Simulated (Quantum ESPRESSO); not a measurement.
# How volume moves the moments of Fe2B

Aim: follow moments and order energies of Fe2B with volume.

Calculated with Quantum ESPRESSO 7.5; PBE; plane waves with GBRV 1.5 PBE potentials, no spin-orbit coupling.

This is a report of a sequence of runs, with most program output left out.

The database entry behind the starting cell differs from later determinations by our own check (0.1 to 0.3 % short, probably kX units), so it need not match the best structure at ambient conditions.

### Step 1. Set-up

It takes space group I4/mcm (No. 140, tetragonal). Conventional cell: a = 5.099 Å, b = 5.099 Å, c = 4.240 Å, α = 90.00°, β = 90.00°, γ = 90.00°. Nearest to Fe lie 4 B at 2.18 Å and 3 Fe at 2.41 to 2.43 Å. B has 2 B at 2.12 Å and 8 Fe at 2.18 Å nearest. Farther neighbours are not listed.

The cell comes from the Crystallography Open Database.

### Step 2. Volume 0.92, ferro ++++

All lengths scale alike; the factor is that of the volume. Atoms keep their fractional places. Seeded atoms are those given a starting moment.

pw.in reads:

```
&CONTROL
  calculation = 'scf'
  prefix = 'pwscf'
  outdir = './tmp'
  pseudo_dir = './pseudo'
  disk_io = 'nowf'
  tprnfor = .true.
  tstress = .true.
/
&SYSTEM
  ibrav = 0
  celldm(1) = 8
  nat = 6
  ntyp = 2
  ecutwfc = 40
  ecutrho = 280
  nbnd = 52
  occupations = 'smearing'
  smearing = 'fd'
  degauss = 0.00367493
  nspin = 2
  starting_magnetization(1) = 0.175
  starting_magnetization(2) = 0
/
&ELECTRONS
  conv_thr = 1.2d-08
  electron_maxstep = 150
  mixing_beta = 0.3
/
ATOMIC_SPECIES
Fe     55.8450 fe_pbe_v1.5.uspp.F.UPF
B      10.8100 b_pbe_v1.4.uspp.F.UPF
CELL_PARAMETERS alat
  -0.5857242057459    0.5857242057459    0.4870505260567
   0.5857242057459   -0.5857242057459    0.4870505260567
   0.5857242057459    0.5857242057459   -0.4870505260567
ATOMIC_POSITIONS crystal
Fe      0.1670000000    0.6670000000    0.8340000000
Fe      0.3330000000    0.1670000000    0.5000000000
Fe      0.8330000000    0.3330000000    0.1660000000
Fe      0.6670000000    0.8330000000    0.5000000000
B       0.7500000000    0.7500000000    0.0000000000
B       0.2500000000    0.2500000000    0.0000000000
K_POINTS automatic
8 8 8 0 0 0
```

The run is started by

```bash
$ OMP_NUM_THREADS=1 mpirun -n 4 pw.x -nk 4 -in pw.in > pw.out
```

Run time: 50 s. Hardware: 4 MPI ranks of Arm Neoverse V1, shared host; peak memory 0.49 GiB; 3.3 min of CPU time.

Spin moment in the atom's sphere by atom:

| atom | spin moment in the atom's sphere (μB) |
| --- | --- |
| Fe1 | 1.74 |
| Fe2 | 1.74 |
| Fe3 | 1.74 |
| Fe4 | 1.74 |
| B5 | -0.11 |
| B6 | -0.11 |

This step gave:

```
smearing term TS       : 0.03902 eV
pressure               : 17.29 GPa
magnetization          : 6.798 μB
absolute magnetization : 7.568 μB
final state            : ferromagnetic
```

### Step 3. Volume 0.92, antiferro ++--

pw.in reads:

```
&CONTROL
  calculation = 'scf'
  prefix = 'pwscf'
  outdir = './tmp'
  pseudo_dir = './pseudo'
  disk_io = 'nowf'
  tprnfor = .true.
  tstress = .true.
/
&SYSTEM
  ibrav = 0
  celldm(1) = 8
  nat = 6
  ntyp = 3
  ecutwfc = 40
  ecutrho = 280
  nbnd = 46
  occupations = 'smearing'
  smearing = 'fd'
  degauss = 0.00367493
  nspin = 2
  starting_magnetization(1) = 0.175
  starting_magnetization(2) = -0.175
  starting_magnetization(3) = 0
/
&ELECTRONS
  conv_thr = 1.2d-08
  electron_maxstep = 150
  mixing_beta = 0.3
/
ATOMIC_SPECIES
Fe1    55.8450 fe_pbe_v1.5.uspp.F.UPF
Fe2    55.8450 fe_pbe_v1.5.uspp.F.UPF
B      10.8100 b_pbe_v1.4.uspp.F.UPF
CELL_PARAMETERS alat
  -0.5857242057459    0.5857242057459    0.4870505260567
   0.5857242057459   -0.5857242057459    0.4870505260567
   0.5857242057459    0.5857242057459   -0.4870505260567
ATOMIC_POSITIONS crystal
Fe1     0.1670000000    0.6670000000    0.8340000000
Fe1     0.3330000000    0.1670000000    0.5000000000
Fe2     0.8330000000    0.3330000000    0.1660000000
Fe2     0.6670000000    0.8330000000    0.5000000000
B       0.7500000000    0.7500000000    0.0000000000
B       0.2500000000    0.2500000000    0.0000000000
K_POINTS automatic
8 8 8 0 0 0
```

Elapsed: 3 min, on 4 MPI ranks; peak memory 0.56 GiB; 12 min of CPU time.

Spin moment in the atom's sphere by atom:

```
atom  spin moment in the atom's sphere (μB)
 Fe1                                -0.0036
 Fe2                                -0.0036
 Fe3                                 0.0028
 Fe4                                 0.0028
  B5                                 0.0000
  B6                                 0.0000
```

Read from the output:

```
smearing term TS       : 0.09528 eV
pressure               : 4.186 GPa
magnetization          : 0 μB
absolute magnetization : 0.014 μB
final state            : non-magnetic
```

### Step 4. Volume 0.92, no spin polarisation

pw.in reads:

```
&CONTROL
  calculation = 'scf'
  prefix = 'pwscf'
  outdir = './tmp'
  pseudo_dir = './pseudo'
  disk_io = 'nowf'
  tprnfor = .true.
  tstress = .true.
/
&SYSTEM
  ibrav = 0
  celldm(1) = 8
  nat = 6
  ntyp = 2
  ecutwfc = 40
  ecutrho = 280
  nbnd = 46
  occupations = 'smearing'
  smearing = 'fd'
  degauss = 0.00367493
/
&ELECTRONS
  conv_thr = 1.2d-08
  electron_maxstep = 150
  mixing_beta = 0.3
/
ATOMIC_SPECIES
Fe     55.8450 fe_pbe_v1.5.uspp.F.UPF
B      10.8100 b_pbe_v1.4.uspp.F.UPF
CELL_PARAMETERS alat
  -0.5857242057459    0.5857242057459    0.4870505260567
   0.5857242057459   -0.5857242057459    0.4870505260567
   0.5857242057459    0.5857242057459   -0.4870505260567
ATOMIC_POSITIONS crystal
Fe      0.1670000000    0.6670000000    0.8340000000
Fe      0.3330000000    0.1670000000    0.5000000000
Fe      0.8330000000    0.3330000000    0.1660000000
Fe      0.6670000000    0.8330000000    0.5000000000
B       0.7500000000    0.7500000000    0.0000000000
B       0.2500000000    0.2500000000    0.0000000000
K_POINTS automatic
8 8 8 0 0 0
```

Wall time 20 s (4 MPI ranks); peak memory 0.37 GiB; 81 s of CPU time.

Read from the output:

```
smearing term TS : 0.09527 eV
pressure         : 4.260 GPa
final state      : non-magnetic (no spin polarisation)
```

### Step 5. Volume 1.08, ferro ++++

Changes to pw.in since step 4:

```diff
@@ -16,3 +16,3 @@
   ecutrho = 280
-  nbnd = 46
+  nbnd = 52
   occupations = 'smearing'
@@ -20,2 +20,5 @@
   degauss = 0.00367493
+  nspin = 2
+  starting_magnetization(1) = 0.175
+  starting_magnetization(2) = 0
 /
@@ -30,5 +33,5 @@
 CELL_PARAMETERS alat
-  -0.5857242057459    0.5857242057459    0.4870505260567
-   0.5857242057459   -0.5857242057459    0.4870505260567
-   0.5857242057459    0.5857242057459   -0.4870505260567
+  -0.6178814373843    0.6178814373843    0.5137904088071
+   0.6178814373843   -0.6178814373843    0.5137904088071
+   0.6178814373843    0.6178814373843   -0.5137904088071
 ATOMIC_POSITIONS crystal
```

Elapsed: 79 s, on 4 MPI ranks; peak memory 0.52 GiB; 5.3 min of CPU time.

This step gave:

| Item | Value |
| --- | --- |
| smearing term TS | 0.03356 eV |
| pressure | -17.41 GPa |
| magnetization | 8.601 μB |
| absolute magnetization | 9.71 μB |
| final state | ferromagnetic |
| largest moment | 2.231 μB |

### Step 6. A faulty input

As a test, an input with a fault in it is run.

Changes to pw.in since step 5:

```diff
@@ -11,3 +11,2 @@
   ibrav = 0
-  celldm(1) = 8
   nat = 6
@@ -26,3 +25,3 @@
   conv_thr = 1.2d-08
-  electron_maxstep = 150
+  electron_maxstep = 60
   mixing_beta = 0.3
@@ -32,6 +31,6 @@
 B      10.8100 b_pbe_v1.4.uspp.F.UPF
-CELL_PARAMETERS alat
-  -0.6178814373843    0.6178814373843    0.5137904088071
-   0.6178814373843   -0.6178814373843    0.5137904088071
-   0.6178814373843    0.6178814373843   -0.5137904088071
+CELL_PARAMETERS angstrom
+  -2.5495000000    2.5495000000    2.1200000000
+   2.5495000000   -2.5495000000    2.1200000000
+   2.5495000000    2.5495000000   -2.1200000000
 ATOMIC_POSITIONS crystal
@@ -45 +44,3 @@
 8 8 8 0 0 0
+HUBBARD {ortho-atomic}
+U Fe-3d 25.0000
```

Run time: 4 min. Hardware: 4 MPI ranks; peak memory 0.57 GiB.

Residual by cycle:

cycle, log10 residual and a bar from the least value:
```
        1        2.1 ##############################
        6       -2.0 #########
       10       -3.4 ###
       15       -3.9 
       20       -3.8 #
       24       -3.7 #
       29       -3.8 #
       33       -3.8 #
       38       -1.7 ###########
       43       -2.8 #####
       47       -3.3 ###
       52       -2.6 ######
```

The run was cut off at its time limit.

After 52 cycles the residual stands at 0.0024.

The fault put into the input: an enormous U.

### Step 7. All points

The runs not shown differ from these in the moved quantity alone.

States, by row:

| volume | ferro ++++ | antiferro ++-- | no spin polarisation |
| --- | --- | --- | --- |
| 0.92 | ferromagnetic | non-magnetic | non-magnetic |
| 0.96 | ferromagnetic | antiferromagnetic | non-magnetic |
| 1 | ferromagnetic | antiferromagnetic | non-magnetic |
| 1.04 | ferromagnetic | antiferromagnetic | non-magnetic |
| 1.08 | ferromagnetic | antiferromagnetic | non-magnetic |

Table of largest site moment by volume:

```
volume (factor)  ferro ++++ (μB)  antiferro ++-- (μB)
         0.9200             1.74              0.00360
         0.9600             1.87                0.796
         1.0000             2.01                 1.26
         1.0400             2.13                 1.52
         1.0800             2.23                 1.71
```

Energy less that of the parallel start against volume; values in meV a seeded atom:

| volume (factor) | antiferro ++-- | no spin polarisation |
| --- | --- | --- |
| 0.9200 | 159 | 159 |
| 0.9600 | 205 | 206 |
| 1.0000 | 236 | 256 |
| 1.0400 | 260 | 309 |
| 1.0800 | 279 | 363 |

Energy over the lowest against volume; values in meV an atom:

```csv
volume (factor),ferro ++++,antiferro ++--,no spin polarisation
0.9200,27.4,134,134
0.9600,1.43,138,139
1.0000,0,157,171
1.0400,17.4,191,223
1.0800,50.1,236,292
```

### Step 8. Outcome

```json
{"moment, parallel start": "1.74 to 2.23 μB", "states met from these starts": "antiferromagnetic, ferromagnetic and non-magnetic"}
```

The moment of the parallel start goes from 1.74 μB at 0.92 to 2.23 μB at 1.08. The net moment of the cell goes from 6.80 to 8.60 μB. The radius of the spheres follows the nearest distance, so part of the change of the site moments is the spheres'. Some or all runs of the second start lost their moments or typed signs, and their energies are those of the state reached. The largest moment of the start antiferro ++-- lies between 0.00360 and 1.71 μB. The start antiferro ++-- lies over the parallel one at every finished point, by 159 to 279 meV a seeded atom.

[Logs and program files are shortened in this print: banners, set-up blocks, solver, clock and traceback lines can be left out without a mark of their own.]

[Logs are printed without paths, hosts, clocks, repeated set-up lines and the standing remarks that a program may print on its own settings, such as how far it seeks lower states.]

[Hosts, paths, dates, database ids (printed as entryN), source tags and the programs' standing remarks are cut or masked in the printed files.]

[Where a cell is said to come from a database of computed structures, the database is the Materials Project.]
